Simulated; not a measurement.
# GaN (P6_3mc): V_Ga-H, q = +1

How does the lattice of GaN (P6_3mc) respond to V_Ga-H at charge +1, and which states lie at the filling edge? The model is a cell of 72 host atoms with 1 Ga taken out and 1 H put in.

Method: plane-wave PAW DFT, r2SCAN and HSE06; relaxation and single points of a defect supercell at fixed charge in a uniform background.

Report form: the programs' logs are mostly left out.

### Step 1. Starting point

The cell holds 72 atoms: 35 Ga, 36 N and 1 H. Its edges and angles: a = 9.550 Å, b = 9.550 Å, c = 10.368 Å, α = 90.0°, β = 90.0°, γ = 120.0°. It derives from GaN (space group P6_3mc). Nearest the centre at fractional (0.444, 0.556, 0.500): H72 at 0.92 Å, N11 at 1.95 Å, N42 at 1.95 Å, N34 at 1.95 Å, N39 at 1.95 Å, Ga13 at 3.18 Å, Ga44 at 3.18 Å, Ga36 at 3.18 Å. The cell carries charge +1.

Structure file:

Known beforehand: the electronic dielectric constant, (5.83, 5.83, 6.02), and the static one, (10.10, 10.10, 11.19), computed on the host (DFPT, PBEsol).

The cell's shortest repeat is 9.5 Å.

Spin is on, and the cell's moment is fixed at 1 μB.

### Step 2. Geometry, r2SCAN

Each atom starts 0.05 Å or so off its site in a random direction: a symmetric start keeps its symmetry, and would miss off-centre moves and Jahn–Teller distortions. Forces are taken at one point at (¼, ¼, ¼). The cell holds 1 electron fewer than the neutral one, with a uniform background that keeps it neutral on the whole. The electron count is odd, so at least one spin is unpaired; this run locks the moment at 1 μB.

Contents of qp1_M1.relax/input.yaml:

```yaml
crystal:
  lattice:
    - [3.18327261, 0.0, 0.0]
    - [-1.5916363, 2.75679494, 0.0]
    - [0.0, 0.0, 5.18383173]
  atoms:
    - { symbol: Ga, position: [0.666667, 0.333333, 0.499106] }
    - { symbol: Ga, position: [0.333333, 0.666667, 0.999106] }
    - { symbol: "N", position: [0.666667, 0.333333, 0.875894] }
    - { symbol: "N", position: [0.333333, 0.666667, 0.375894] }
  supercell: [3, 3, 2]
  defects:
    - { vacancy: 33 }
    - { interstitial: { symbol: H, position: [0.496837, 0.660341, 0.470503] } }
total_charge: 1
basis:
  ecutwfc: 500
  xc_grid: 2
hamiltonian:
  xc: r2scan
  pseudopotentials: { kind: paw, paw: { folder: soft_1 } }
kpoints:
  mp_grid: { grid: [1, 1, 1], shift: [0.25, 0.25, 0.25] }
magnetization:
  spin_polarized: true
  initial_magnetization: 1
  spin_locking: { lock_magnetization: hard }
scf:
  occupations: { method: fixed }
  max_iter: 100
output:
  forces: true
  charged_corrections:
    epsilon: [5.83, 5.83, 6.02]
    static_epsilon: [10.1, 10.1, 11.19]
    defect_position: [0.444444, 0.555556, 0.499553]
relax:
  f_tol: 0.02
  max_steps: 60
  random_displacement: { amplitude: 0.05, seed: 832 }
checkpoint:
  write: "../qp1_M1.relax.run"
  compress: false
  write_wavefunctions: true
  write_every: 100000
```

On the command line:

```sh
dft run input.yaml --threads 32 --pin off --max-ram 84787MiB --backend cuda --events-out ev --progress --plain --runs-dir out --max-vram 78GiB
```

Wall time 12 s (1 × NVIDIA GB200 with 32 threads of Arm Neoverse V2, shared host); peak memory 2.4 GiB.

Step by step:

| step | energy less that of the first step (eV) | largest force component (eV/Å) |
| --- | --- | --- |
| 1 | 0.0000 | 2.0676 |
| 2 | -1.9349 | 0.9095 |
| 3 | -2.4966 | 0.1867 |
| 4 | -2.4965 | 0.6464 |
| 5 | -2.4966 | 0.1868 |
| 6 | -2.4964 | 0.6464 |
| 7 | -2.5108 | 0.0270 |
| 8 | -2.5109 | 0.0063 |

Relaxation steps 4, 6 were tried and not accepted.

The atoms that moved most (Å, from the sites as typed, ahead of the random displacement, the mean shift of all atoms taken out):

```
atom      dx      dy      dz  length
 N11  -0.197  -0.110  -0.078   0.239
 N39   0.005   0.001   0.234   0.234
 N34   0.185  -0.104  -0.074   0.225
 H72  -0.011   0.053  -0.036   0.065
 N42  -0.005   0.051  -0.023   0.056
Ga10  -0.025   0.043   0.027   0.056
 Ga9   0.005  -0.002  -0.052   0.052
Ga44   0.003   0.050   0.013   0.052
```

The largest force component ends at 0.0063 eV/Å, within the tolerance of 0.02 eV/Å. The energy fell by 2.51 eV, counted from the randomly displaced start.

Neighbours of the ideal centre at the end:

```csv
atom,distance (Å)
H72,0.978
N42,2.000
N34,2.174
N39,2.184
N11,2.186
Ga65,3.193
Ga41,3.199
Ga13,3.202
Ga40,3.205
Ga10,3.208
Ga57,3.208
Ga36,3.210
Ga26,3.213
Ga44,3.213
Ga9,3.221
Ga33,3.224
```

Neighbours of the added atoms: H72: N42 1.02, Ga40 2.46, Ga41 2.47 Å.

### Step 3. Levels and charges at this geometry

Defect states can disperse in a cell of this size, so the energy is taken again at a 2×2×2 shifted mesh, on the relaxed structure. This run also reports how far each state near the gap is spread, and the spin density at the nuclei.

The sampling is now a 2×2×2 shifted mesh.

Contents of qp1_M1.semi/input.yaml:

```yaml
crystal:
  checkpoint: "../qp1_M1.relax.run"
  host: checkpoint
total_charge: 1
basis:
  ecutwfc: 500
  xc_grid: 2
hamiltonian:
  xc: r2scan
  pseudopotentials: { kind: paw, paw: { folder: soft_1 } }
kpoints:
  mp_grid: { grid: [2, 2, 2], shift: [0.5, 0.5, 0.5] }
magnetization:
  spin_polarized: true
  initial_magnetization: 1
  spin_locking: { lock_magnetization: hard }
scf:
  occupations: { method: fixed }
  max_iter: 100
output:
  forces: true
  charged_corrections:
    epsilon: [5.83, 5.83, 6.02]
    static_epsilon: [10.1, 10.1, 11.19]
    defect_position: [0.444444, 0.555556, 0.499553]
  eigenvalues: true
  eigenstates: { localisation: true }
  efg: {}
checkpoint:
  read: "../qp1_M1.relax.run"
  write: "../qp1_M1.semi.run"
  compress: false
  write_wavefunctions: false
  write_every: 100000
```

Run time: 9 s. Hardware: 1 × NVIDIA GB200 with 32 threads; peak memory 2.5 GiB; 2 min of CPU time.

Under r2SCAN at a 2×2×2 shifted mesh the largest force component on this structure is 0.07 eV/Å.

From eigenstates.tsv, first k-point; energies on the run's zero. The participation number counts the atoms that a state is spread over, of 72; bands count from 0.

```
spin  band  energy (eV)  occupation  participation  largest share on  share
down   311        8.476        1.00           42.2                N4   0.05
down   312        8.534        1.00           41.3               N62   0.05
down   313        8.556        1.00           43.0               N31   0.05
down   314        8.608        1.00           40.4               N12   0.04
down   315        8.795        1.00           43.4               N50   0.04
down   316        8.864        1.00           43.4               N70   0.04
down   317        9.743        0.00            5.0               N11   0.35
down   318       10.181        0.00            4.0               N39   0.38
down   319       13.129        0.00           68.8               N24   0.02
down   320       13.873        0.00           61.1               N32   0.03
down   321       13.928        0.00           60.1               N35   0.04
  up   312        8.487        1.00           38.1               N67   0.05
  up   313        8.522        1.00           40.1               N38   0.06
  up   314        8.558        1.00           45.6               N15   0.05
  up   315        8.599        1.00           37.8               N28   0.04
  up   316        8.796        1.00           44.7                N7   0.03
  up   317        8.836        1.00           41.7               N70   0.04
  up   318        9.974        0.00            2.3               N34   0.65
  up   319       13.091        0.00           68.9               N24   0.02
  up   320       13.875        0.00           64.3               N19   0.02
  up   321       13.906        0.00           63.9               N35   0.03
  up   322       14.201        0.00           62.9              Ga52   0.03
```

Under r2SCAN at the first k-point of a 2×2×2 shifted mesh, the highest filled state is spin down, spread over 43 of 72 atoms, and the lowest empty one, 0.88 eV above it, is spin down, spread over 5 of 72 atoms.

The largest moments in the atoms' spheres: N39 0.60, N11 0.60, N34 -0.59, N38 0.04, N15 0.04, N46 0.04 μB.

### Step 4. Geometry, HSE06

A change of functional changes the forces, most of all where a carrier localises, so the structure is relaxed again under HSE06.

The sampling is now one point at (¼, ¼, ¼).

Contents of qp1_M1.hrelax/input.yaml:

```yaml
crystal:
  checkpoint: "../qp1_M1.relax.run"
  host: checkpoint
total_charge: 1
basis:
  ecutwfc: 420
  xc_grid: 2
hamiltonian:
  xc: hse06
  pseudopotentials: { kind: paw, paw: { folder: soft_1 } }
kpoints:
  mp_grid: { grid: [1, 1, 1], shift: [0.25, 0.25, 0.25] }
magnetization:
  spin_polarized: true
  initial_magnetization: 1
  spin_locking: { lock_magnetization: hard }
scf:
  occupations: { method: fixed }
  max_iter: 100
output:
  forces: true
  charged_corrections:
    epsilon: [5.83, 5.83, 6.02]
    static_epsilon: [10.1, 10.1, 11.19]
    defect_position: [0.444444, 0.555556, 0.499553]
relax:
  f_tol: 0.03
  max_steps: 40
  escape_saddle: false
checkpoint:
  write: "../qp1_M1.hrelax.run"
  compress: false
  write_wavefunctions: true
  write_every: 100000
```

The job ended after 33 s (1 × NVIDIA GB200 with 32 threads; peak memory 2.9 GiB; 2.4 min of CPU time).

Relaxation path:

```csv
step,energy less that of the first step (eV),largest force component (eV/Å)
1,0.0000,0.2108
2,-0.0077,0.0786
3,-0.0090,0.0099
```

The atoms that moved most (Å):

```
atom      dx      dy      dz  length
 N39   0.000   0.000   0.015   0.015
Ga13  -0.007  -0.004   0.009   0.012
 Ga9  -0.002   0.000  -0.012   0.012
Ga33   0.001   0.000  -0.012   0.012
Ga36   0.007  -0.004   0.008   0.011
Ga44   0.000   0.008   0.006   0.010
 N11  -0.006  -0.006  -0.005   0.010
 N34   0.007  -0.005  -0.005   0.010
```

The largest force component ends at 0.0099 eV/Å, within the tolerance of 0.03 eV/Å. The energy fell by 0.01 eV.

The atoms nearest to the centre after the run:

| atom | distance (Å) |
| --- | --- |
| H72 | 0.986 |
| N42 | 2.005 |
| N34 | 2.183 |
| N11 | 2.196 |
| N39 | 2.198 |
| Ga65 | 3.195 |
| Ga41 | 3.200 |
| Ga40 | 3.210 |
| Ga13 | 3.214 |
| Ga57 | 3.215 |
| Ga10 | 3.215 |
| Ga36 | 3.221 |
| Ga26 | 3.222 |
| Ga44 | 3.223 |
| Ga9 | 3.232 |
| N35 | 3.232 |

Neighbours of the added atoms: H72: N42 1.02, Ga40 2.46, Ga41 2.47 Å.

### Step 5. Levels and charges at this geometry

This run also reports how far each state near the gap is spread, and the spin density at the nuclei.

Contents of qp1_M1.hyb/input.yaml:

```yaml
crystal:
  checkpoint: "../qp1_M1.hrelax.run"
  host: checkpoint
total_charge: 1
basis:
  ecutwfc: 420
  xc_grid: 2
hamiltonian:
  xc: hse06
  pseudopotentials: { kind: paw, paw: { folder: soft_1 } }
kpoints:
  mp_grid: { grid: [1, 1, 1], shift: [0.25, 0.25, 0.25] }
magnetization:
  spin_polarized: true
  initial_magnetization: 1
  spin_locking: { lock_magnetization: hard }
scf:
  occupations: { method: fixed }
  max_iter: 100
output:
  forces: true
  charged_corrections:
    epsilon: [5.83, 5.83, 6.02]
    static_epsilon: [10.1, 10.1, 11.19]
    defect_position: [0.444444, 0.555556, 0.499553]
  eigenvalues: true
  eigenstates: { localisation: true }
  efg: {}
checkpoint:
  read: "../qp1_M1.hrelax.run"
  write: "../qp1_M1.hyb.run"
  compress: false
  write_wavefunctions: false
  write_every: 100000
```

Wall time 15 s (1 × NVIDIA GB200 with 32 threads); peak memory 2.8 GiB.

Under HSE06 at one point at (¼, ¼, ¼), the highest filled state is spin down, spread over 43 of 72 atoms, and the lowest empty one, 1.89 eV above it, is spin down, spread over 5 of 72 atoms.

The largest moments in the atoms' spheres: N11 0.62, N39 0.62, N34 -0.61, N15 0.04, N38 0.04, N46 0.04 μB.

From the caveats of place-levels on the HSE06 run of this state at one point at (¼, ¼, ¼), each cut to its opening words:

- charge +1 (1 μB): how wide its charge is, is not read beside other atoms or cores, and a band state would take no correction
- charge +1 (1 μB): flagged: stability check not made

### Step 6. Results

| Property | Result |
| --- | --- |
| charge | +1 |
| total moment | 1.00 μB, locked in the input |
| energy gained in the first finished relaxation of this state as set up | 2.51 eV, from the start as set up |
| largest displacement from the places given at the start (HSE06) | 0.25 Å, counted against the far atoms |
| atoms nearest to the centre (HSE06) | H 0.99, N 2.01, N 2.18, N 2.20, N 2.20, Ga 3.19, Ga 3.20, Ga 3.21, Ga 3.21, Ga 3.22, Ga 3.22, Ga 3.22, Ga 3.22, Ga 3.22 Å |
| correction by place-levels, image charge and alignment (HSE06) | -0.08 eV |
| highest filled state at the first k-point (r2SCAN, 2×2×2 shifted mesh) | spin down, spread over 43 of 72 atoms |
| lowest empty state at the first k-point (r2SCAN, 2×2×2 shifted mesh) | 0.88 eV above it, spin down, spread over 5 of 72 atoms |
| largest moment in an atom's sphere (r2SCAN, 2×2×2 shifted mesh) | 0.60 μB on N39, 2.2 Å from the centre; 2 others come within a tenth of that |
| highest filled state at the first k-point (HSE06, one point at (¼, ¼, ¼)) | spin down, spread over 43 of 72 atoms |
| lowest empty state at the first k-point (HSE06, one point at (¼, ¼, ¼)) | 1.89 eV above it, spin down, spread over 5 of 72 atoms |
| largest moment in an atom's sphere (HSE06, one point at (¼, ¼, ¼)) | 0.62 μB on N11, 2.2 Å from the centre; 2 others come within a tenth of that |

In words: At charge +1 the cell relaxes by 2.51 eV from its start (a figure that depends in part on that start) in its first finished relaxation; after the last one (HSE06) atoms stand up to 0.25 Å from the places given at the start; at the first k-point (r2SCAN, 2×2×2 shifted mesh) the highest filled state is spread over 43 of 72 atoms and the lowest empty one lies 0.88 eV above it. place-levels (HSE06) holds charge +1 at 1 μB, and puts (+1/0) at 0.56 eV above the valence top, with a gap of 3.20 eV. The energy fell by 2.511 eV from the randomly displaced start; against the sites as typed, N11 ends farthest off, by 0.24 Å, once the mean shift is taken out. Under HSE06, from the first step to the last the energy fell by 0.009 eV, and the largest move was 0.015 Å (N39). Limits (HSE06 results): one k-point off the zone centre stands for the whole zone.

[Logs are printed without paths, hosts, clocks, repeated set-up lines and the standing remarks that a program may print on its own settings, such as how far it seeks lower states.]

[Hosts, paths, dates, database ids (printed as entryN), source tags and the programs' standing remarks are cut or masked in the printed files.]

[A defect's name tells the site on which it was built; relaxed atoms can leave that site.]

[For some hosts the program warned that the k-mesh of the response run may be too coarse for force constants and the static dielectric constant; such warnings are not shown here.]
